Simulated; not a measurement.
# BeSe (F-43m): phonons against volume

Wanted: mode Grüneisen parameters of BeSe and a free-energy fit over volumes.

What experiment has found for this phase:
- bulk modulus 92 GPa near room temperature (given in “High-Throughput Prediction of Finite-Temperature Properties using the Quasi-Harmonic Approximation”, 2016, arXiv:1603.06924)

Calculated with an electronic-structure code; DFT LDA, scalar-relativistic, plane waves, PAW.

The database entry behind the starting cell differs from later determinations by our own check (about 1.3 % short), so it need not match the best structure at ambient conditions.

### 1. Set-up

The structure is cubic, space group F-43m (No. 216). Conventional cell: a = 5.070 Å, b = 5.070 Å, c = 5.070 Å, α = 90.00°, β = 90.00°, γ = 90.00°. Nearest to Be lie 4 Se at 2.20 Å. Nearest to Se lie 4 Be at 2.20 Å. Farther neighbours and most contacts between anions are not listed.

### 2. Probe on a coarse mesh

A cheap single point shows whether the cell is a metal or an insulator and how far it is from rest; that sets the k-mesh and the occupations of what follows.

input.yaml reads:

```yaml
crystal:
  lattice:
    - [0.0, 2.535, 2.535]
    - [2.535, 0.0, 2.535]
    - [2.535, 2.535, 0.0]
  atoms:
    - { symbol: Be, position: [0.0, 0.0, 0.0] }
    - { symbol: Se, position: [0.25, 0.25, 0.25] }
kpoints:
  mp_grid: { grid: [6, 6, 6] }
hamiltonian:
  xc: lda
scf:
  occupations: { method: gaussian, width: 0.1 }
output:
  forces: true
  stress: true
  eigenvalues: true
```

Run with:

```bash
dft run input.yaml --threads 4 --pin off --max-ram 8192MiB --backend cpu --events-out ev --progress --plain --runs-dir out
```

Numbers of over 12 decimals in the logs are rounded to 6 here.

The log of the run:

```text
Engine: dft, aarch64-unknown-linux-gnu
Pseudopotentials: kind: paw
Pseudopotential: Be, paw, valence charge 2, recommended cutoff 420 eV (normal), Be.paw
Pseudopotential: Se, paw, valence charge 16, recommended cutoff 420 eV (normal), Se.paw
Functional definition: SPW92
  exchange = slater_x
  correlation = pw_c
Crystal: 2 atoms, lattice volume = 32.581 Å³
Basis set: ecut = 420 eV, 609 PW (Γ)
Bands: 13, of which v1, the nominal top of the filled ones, is band 9 counted from 1 (8 counted from 0)
Symmetry: 24 space group operations
Space group: F-43m (ITA 216), of the structure as read, at distance tolerance 3.2e-5 Å
k-points: 16 of 216 (time reversal used)
Non-local potential: Be, projectors of the file, l = 0: 2, l = 1: 2, l = 2: 1
Non-local potential: Se, projectors of the file, l = 0: 2, l = 1: 2, l = 2: 3, l = 3: 1
PAW form: soft (Blöchl's): semilocal exchange-correlation on the pseudo side does not see the compensation charge
PAW frozen core: Be, regenerated for the run's functional, and the local potential with it (the file was generated under x = pbe(κ = 0.804, μ = 0.219515), c = pbe(β = 0.066725))
PAW frozen core: Se, regenerated for the run's functional, and the local potential with it (the file was generated under x = pbe(κ = 0.804, μ = 0.219515), c = pbe(β = 0.066725))
PAW one-centre angular grid: Be, 110 points (default); XC on 64 Gauss nodes
PAW one-centre angular grid: Se, 590 points (default); XC on 64 Gauss nodes
Initial density: superposition of atomic densities (neutral atoms: chi_scale 0, normalization atom), corrected by the library's trained network
Initial wavefunctions: pseudopotential atomic-orbital guess
Functional: x = slater, c = lda
SCF iter   1: F=—  HF=-5473.132322 eV  |F-HF|=—  |Δ(HF+E_count)|=         —  Δρ=4.67e-3  dr2=3.97e-3  ethr=1.77e-3  ⟨swp⟩=5.4  Hψ=1234  notcnv=0
preconditioner: auto → none  [insulator: Δε(μ)=2.408 eV  Ē_g=12.350 eV  σ=0.100 eV  W_gap=1.00  n_scr=8 (ndim 8)  ℏωp=18.4 eV  f_vac=0.008  D(μ)=0.00/eV (n_scr^D=0)  ε∞_Penn≈3.2]
SCF iter   2: F=—  HF=-5473.131213 eV  |F-HF|=—  |Δ(HF+E_count)|=   1.11e-3  Δρ=1.75e-3  dr2=4.36e-4  ethr=2.20e-5  ⟨swp⟩=1.3  Hψ=350  notcnv=0
SCF iter   3: F=—  HF=-5473.131135 eV  |F-HF|=—  |Δ(HF+E_count)|=   7.86e-5  Δρ=7.46e-4  dr2=8.03e-5  ethr=2.42e-6  ⟨swp⟩=2.1  Hψ=345  notcnv=0
SCF iter   4: F=—  HF=-5473.131119 eV  |F-HF|=—  |Δ(HF+E_count)|=   1.59e-5  Δρ=1.44e-4  dr2=2.87e-6  ethr=4.46e-7  ⟨swp⟩=2.6  Hψ=361  notcnv=0
iter 5 did not close the SCF: its close was put off for the readings that it lacked (scf_convergence_deferred on its scf_iter line)
SCF iter   5: F=-5473.131119 eV  HF=-5473.131119 eV  |F-HF|=6.80e-9  |Δ(HF+E_count)|=   2.89e-8  Δρ=6.59e-6  dr2=1.28e-8  ethr=1.59e-8  ⟨swp⟩=1.0  Hψ=208  notcnv=0
SCF iter   6: F=-5473.131119 eV  HF=-5473.131119 eV  |F-HF|=1.75e-10  |Δ(HF+E_count)|=   1.29e-9  Δρ=1.28e-6  dr2=2.85e-10  ethr=7.10e-11  ⟨swp⟩=1.8  Hψ=669  notcnv=0
SCF 1 converged in 6 iterations: F = -5473.131119 eV  dr2 = 2.85e-10
  greatest PAW one-centre occupation: 1.000 electrons in one spin orbital (limit 2), on the Se atom at site 1 (counted from 0), in its partial waves of l = 2
SCF converged after 6 iterations
Free energy (F): -5473.131119 eV
Harris-Foulkes:  -5473.131119 eV  (|F-HF|=1.75e-10)
Internal energy: -5473.131119 eV  (E = F + TS)
E sigma→0 (E₀):  -5473.131119 eV
Fermi energy:    8.504006 eV
--- Per-component energies (eV) ---
  E_band       = -381.132833
  E_kinetic    = 141.312976
  E_local      = -2490.549969  (includes V_loc(G=0)·N_el)
  E_nonlocal   = -585.201217
  E_hartree    = 1230.288145
  E_xc         = -124.034008
  E_vxc        = -120.450319  (∫ρ·V_xc dr)
  E_paw        = -1881.479409  (= ΣΔE_a)
  E_vpaw       = 213.180410  (= ΣTr[D̂ρ^β])
  E_aug_tail   = -0.000595  (compensation charges beyond the density's cutoff)
  E_ewald      = -1765.714693
  E_core_change = 2.247649  (= ΣΔE_core)
  E_smearing   = -0.000000  (= −TS)
  E_closure    = -0.000000  (closes the sum)
  Σ components = -5473.131119   (vs F -5473.131119, Δ=0.00e0)
--- Forces (eV/Å), atoms counted from 1 ---
  atom   1  Be     0.00000000    -0.00000000     0.00000000
  atom   2  Se    -0.00000000    -0.00000000     0.00000000
  max |Σ_I F_I| component: 3.98e-16 eV/Å
--- Stress (GPa, compression-positive) ---
        0.624344       0.000000      -0.000000
       -0.000000       0.624344       0.000000
       -0.000000       0.000000       0.624344
  P = ⅓ Tr σ = 0.6243 GPa (6.243 kbar)
--- Band table (eV; the first three rows and the last of 16) ---
  k-point 0: bands = [... 5 lower, -6.8143, 7.3115, 7.3115, 7.3115, 11.7961, 12.2599, 12.2599, 12.2599]
  k-point 1: bands = [... 5 lower, -6.5302, 5.1939, 6.9411, 6.9411, 11.8782, 12.8447, 12.8447, 14.3448]
  k-point 2: bands = [... 5 lower, -5.8318, 2.4921, 6.3883, 6.3883, 11.7747, 13.3039, 13.3039, 16.8127]
  k-point 15: bands = [... 5 lower, -4.8509, 2.4415, 3.6792, 3.9296, 11.7929, 13.2270, 16.3171, 17.1255]
```

The job ended after 0.35 s (4 threads of Arm Neoverse V2, shared host; peak memory 0.26 GiB; 0.8 s of CPU time).

A gap read on the k-mesh alone can miss the band edges.

Numbers from this step:

| Item | Value |
| --- | --- |
| pressure | 0.6243 GPa |
| gap on the k-mesh | 2.385 eV |
| volume per atom | 16.29 Å³ |

The start is under 0.62 GPa at this level and looks like an insulator or semiconductor on this mesh.

### 3. Relaxation

The vibrations must be taken about the equilibrium of this functional, not about the starting cell, so the structure is relaxed.

input.yaml, the sections that differ from step 2:

```yaml
kpoints:
  mp_grid: { grid: [10, 10, 10] }
scf:
  occupations: { method: gaussian, width: 0.02 }
relax:
  adjacent_minimum: "off"
  f_tol: 0.005
  max_steps: 80
  cell: { stress_tol: 0.05 }
# crystal, hamiltonian, output: as in step 2
```

The log of the run:

```text
[...]
Crystal: 2 atoms, lattice volume = 32.581 Å³
Basis set: ecut = 420 eV, 609 PW (Γ)
Bands: 13, of which v1, the nominal top of the filled ones, is band 9 counted from 1 (8 counted from 0)
Symmetry: 24 space group operations
[...]
k-points: 47 of 1000 (time reversal used)
[...]
SCF iter   1: F=—  HF=-5473.137227 eV  |F-HF|=—  |Δ(HF+E_count)|=         —  Δρ=4.66e-3  dr2=3.93e-3  ethr=1.77e-3  ⟨swp⟩=6.1  Hψ=3772  notcnv=0
[...]
SCF iter   6: F=-5473.136057 eV  HF=-5473.136057 eV  |F-HF|=1.46e-10  |Δ(HF+E_count)|=   1.12e-9  Δρ=1.27e-6  dr2=2.64e-10  ethr=7.29e-11  ⟨swp⟩=1.6  Hψ=1937  notcnv=0
SCF 1 converged in 6 iterations: F = -5473.136057 eV  dr2 = 2.64e-10
[...]
relax step   1: F+E_penalty+E_count = -5473.13605653 eV  Δ(F+E_penalty+E_count) = +0.000e0 eV  max|allowed force component| = 1.885e-16 eV/Å  Δτ_max = 0.0000 Å  P = +0.577 GPa  Ω = 32.581 Å³  (6 SCF iters, dr2 threshold 1.00e-7 eV, accepted)
Crystal: 2 atoms, lattice volume = 32.750 Å³
Basis set: ecut = 420 eV, 645 PW (Γ)
[...]
iter 1 solved again at ethr=4.54e-7 eV; its pass at ethr=3.10e-3 eV (dr2=8.17e-5 eV) is discarded
[...]
SCF iter   3: F=-5473.136405 eV  HF=-5473.136405 eV  |F-HF|=1.08e-7  |Δ(HF+E_count)|=   2.64e-6  Δρ=2.26e-5  dr2=1.47e-7  ethr=1.11e-9  ⟨swp⟩=3.4  Hψ=2707  notcnv=0
SCF 2 converged in 3 iterations: F = -5473.136405 eV  dr2 = 1.47e-7
relax step   2: F+E_penalty+E_count = -5473.13640476 eV  Δ(F+E_penalty+E_count) = -3.482e-4 eV  max|allowed force component| = 7.315e-17 eV/Å  Δτ_max = 0.0000 Å  P = +0.135 GPa  Ω = 32.750 Å³  energy of the carried Pulay correction = -2.711e-5 eV  (3 SCF iters, dr2 threshold 2.00e-7 eV, accepted)
Crystal: 2 atoms, lattice volume = 32.802 Å³
[...]
SCF iter   3: F=-5473.136419 eV  HF=-5473.136419 eV  |F-HF|=2.20e-8  |Δ(HF+E_count)|=   2.64e-7  Δρ=1.03e-5  dr2=3.11e-8  ethr=2.54e-10  ⟨swp⟩=3.0  Hψ=2329  notcnv=0
SCF 3 converged in 3 iterations: F = -5473.136419 eV  dr2 = 3.11e-8
relax step   3: F+E_penalty+E_count = -5473.13641851 eV  Δ(F+E_penalty+E_count) = -1.375e-5 eV  max|allowed force component| = 8.327e-17 eV/Å  Δτ_max = 0.0000 Å  P = +0.001 GPa  Ω = 32.802 Å³  energy of the carried Pulay correction = -3.543e-5 eV  (3 SCF iters, dr2 threshold 4.58e-8 eV, accepted)
[...]
SCF iter   4: F=-5473.136450 eV  HF=-5473.136450 eV  |F-HF|=2.73e-12  |Δ(HF+E_count)|=   2.23e-9  Δρ=1.65e-7  dr2=1.46e-12  ethr=1.00e-12  ⟨swp⟩=4.1  Hψ=3087  notcnv=0
SCF 4 converged in 4 iterations: F = -5473.136450 eV  dr2 = 1.46e-12
relax step   4: F+E_penalty+E_count = -5473.13645021 eV  Δ(F+E_penalty+E_count) = -3.170e-5 eV  max|allowed force component| = 6.043e-17 eV/Å  Δτ_max = 0.0000 Å  P = +0.001 GPa  Ω = 32.802 Å³  stress off target by 1.14e-3 GPa  SCF on the basis re-selected at this cell (its energy is not comparable with the rows above)  (4 SCF iters)
basis re-selected at this cell: Δ(F+E_penalty+E_count) = -3.170e-5 eV, ΔP = +0.000 GPa vs the last step (what re-selecting the basis moved, of the pressure what is left beyond the Pulay correction that the steps carried, after the strain that the cell walked since its last selection, with what the two solves' SCF thresholds leave and, on support functions, any second-order correction that the steps lacked; it is no measure of the basis error at this ecutwfc). The dense FFT grid was sized anew with the basis: this SCF ran on 25×25×25 points, the steps before it on 24×24×24, so part of this shift can come from that change (see relax.cell in the input reference). [rest of the remark cut]
SCF converged after 4 iterations
Free energy (F): -5473.136450 eV
[...]
Internal energy: -5473.136450 eV  (E = F + TS)
E sigma→0 (E₀):  -5473.136450 eV
Fermi energy:    8.417991 eV
[...]
--- Stress (GPa, compression-positive) ---
        0.001136       0.000000      -0.000000
        0.000000       0.001136       0.000000
       -0.000000       0.000000       0.001136
  P = ⅓ Tr σ = 0.0011 GPa (0.011 kbar)
--- Band table (eV; the first three rows and the last of 47) ---
  k-point 0: bands = [... 5 lower, -6.8630, 7.2169, 7.2169, 7.2169, 11.6514, 12.1687, 12.1687, 12.1687]
  k-point 1: bands = [... 5 lower, -6.7593, 6.2584, 7.0663, 7.0663, 11.7767, 12.4158, 12.4158, 13.0276]
  k-point 2: bands = [... 5 lower, -6.4652, 4.5230, 6.7310, 6.7310, 11.7455, 12.9101, 12.9101, 14.8174]
  k-point 46: bands = [... 5 lower, -4.9188, 2.5409, 3.3873, 3.7732, 12.4346, 13.7645, 15.2929, 16.2494]
--- Relaxed structure (3 steps of the walk, 3 accepted, 1 SCFs on fresh bases) ---
  F+E_penalty+E_count = -5473.13645021 eV   max|allowed force component| = 6.043e-17 eV/Å   (the final SCF, on the basis selected at the relaxed cell)
  cell:  # Å, volume = 32.8025 Å³
    - [0, 2.540732, 2.540732]
    - [2.540732, 0, 2.540732]
    - [2.540732, 2.540732, 0]
  atoms:
    - { symbol: Be, position: [0, 0, 0] }
    - { symbol: Se, position: [0.250000, 0.250000, 0.250000] }
```

Wall time 2 s (4 threads); peak memory 0.32 GiB; 6.6 s of CPU time.

The steps of the relaxation:

```
step  energy less that of the first step (eV)  largest force component (eV/Å)  pressure (GPa)  volume (Å³)
   1                                   0.0000                          0.0000            0.58        32.58
   2                                  -0.0003                          0.0000            0.14        32.75
   3                                  -0.0004                          0.0000            0.00        32.80
  4*                                  -0.0004                          0.0000            0.00        32.80
```

Relaxation steps marked * repeat the geometry before them on a plane-wave basis chosen anew for their cell, so energy and pressure can jump there.

Forces are held to the 24 operations that the run works with; a distortion that breaks them can't arise in this run.

```
conventional cell, symmetrised  before  after  change
                         a (Å)   5.070  5.081  +0.2 %
                         b (Å)   5.070  5.081  +0.2 %
                         c (Å)   5.070  5.081  +0.2 %
              volume (Å³/atom)   16.29  16.40  +0.7 %
```

The relaxed structure:

```xyz
2
Lattice="0.0000 2.5407 2.5407 2.5407 0.0000 2.5407 2.5407 2.5407 0.0000" Properties=species:S:1:pos:R:3 pbc="T T T"
Be    0.0000    0.0000    0.0000
Se    1.2704    1.2704    1.2704
```

Numbers from this step:

| Item | Value |
| --- | --- |
| pressure | 0.001136 GPa |
| gap on the k-mesh | 2.402 eV |
| volume per atom | 16.40 Å³ |

### 4. Tight relaxation

The relaxation is repeated with tighter thresholds on force and stress, since phonons are sensitive to what is left; a change of mesh or smearing in the input moves the cell too.

input.yaml reads:

```yaml
crystal:
  lattice:
    - [0.0, 2.5407322539, 2.5407322539]
    - [2.5407322539, 0.0, 2.5407322539]
    - [2.5407322539, 2.5407322539, 0.0]
  atoms:
    - { symbol: Be, position: [0.0, 0.0, 0.0] }
    - { symbol: Se, position: [0.25, 0.25, 0.25] }
kpoints:
  mp_grid: { grid: [12, 12, 12] }
hamiltonian:
  xc: lda
scf:
  occupations: { method: fixed }
output:
  forces: true
  stress: true
  eigenvalues: true
relax:
  adjacent_minimum: "off"
  f_tol: 0.001
  max_steps: 60
  cell: { stress_tol: 0.01 }
```

The log of the run:

```text
[...]
Crystal: 2 atoms, lattice volume = 32.802 Å³
Basis set: ecut = 420 eV, 645 PW (Γ)
Bands: 13, of which v1, the nominal top of the filled ones, is band 9 counted from 1 (8 counted from 0)
Symmetry: 24 space group operations
[...]
k-points: 72 of 1728 (time reversal used)
[...]
k-point 71: bands = [... 5 lower, -4.9149, 2.7026, 3.1838, 3.7167, 13.2867, 14.3450, 14.4893, 15.4567]
--- Relaxed structure (1 steps of the walk, 1 accepted, 1 SCFs on fresh bases) ---
[...]
cell:  # Å, volume = 32.8025 Å³
    - [0.0, 2.5407322539, 2.5407322539]
    - [2.5407322539, 0.0, 2.5407322539]
    - [2.5407322539, 2.5407322539, 0.0]
  atoms:
    - { symbol: Be, position: [0.0, 0.0, 0.0] }
    - { symbol: Se, position: [0.25, 0.25, 0.25] }
[key lines of the parts left out:]
SCF converged after 4 iterations
Free energy (F): -5473.136495 eV
Fermi energy:    7.216899 eV
P = ⅓ Tr σ = 0.0006 GPa (0.006 kbar)
```

Wall time 1.6 s (4 threads); peak memory 0.33 GiB.

Little changed from the start: no atom moved by 0.005 Å and no cell edge by 0.1 %.

This step gave:

| Item | Value |
| --- | --- |
| pressure | 6.38e-4 GPa |

The residual pressure is 6.4e-4 GPa, small enough for phonons.

(Part 1 of 4 ends here.)

[Logs are printed without paths, hosts, clocks, repeated set-up lines and the standing remarks that a program may print on its own settings, such as how far it seeks lower states.]

[Hosts, paths, dates, database ids (printed as entryN), source tags and the programs' standing remarks are cut or masked in the printed files.]

[A step with changed settings may run another functional than the one named; its input shows which.]

[Of the runs on displaced cells, only some may be shown.]
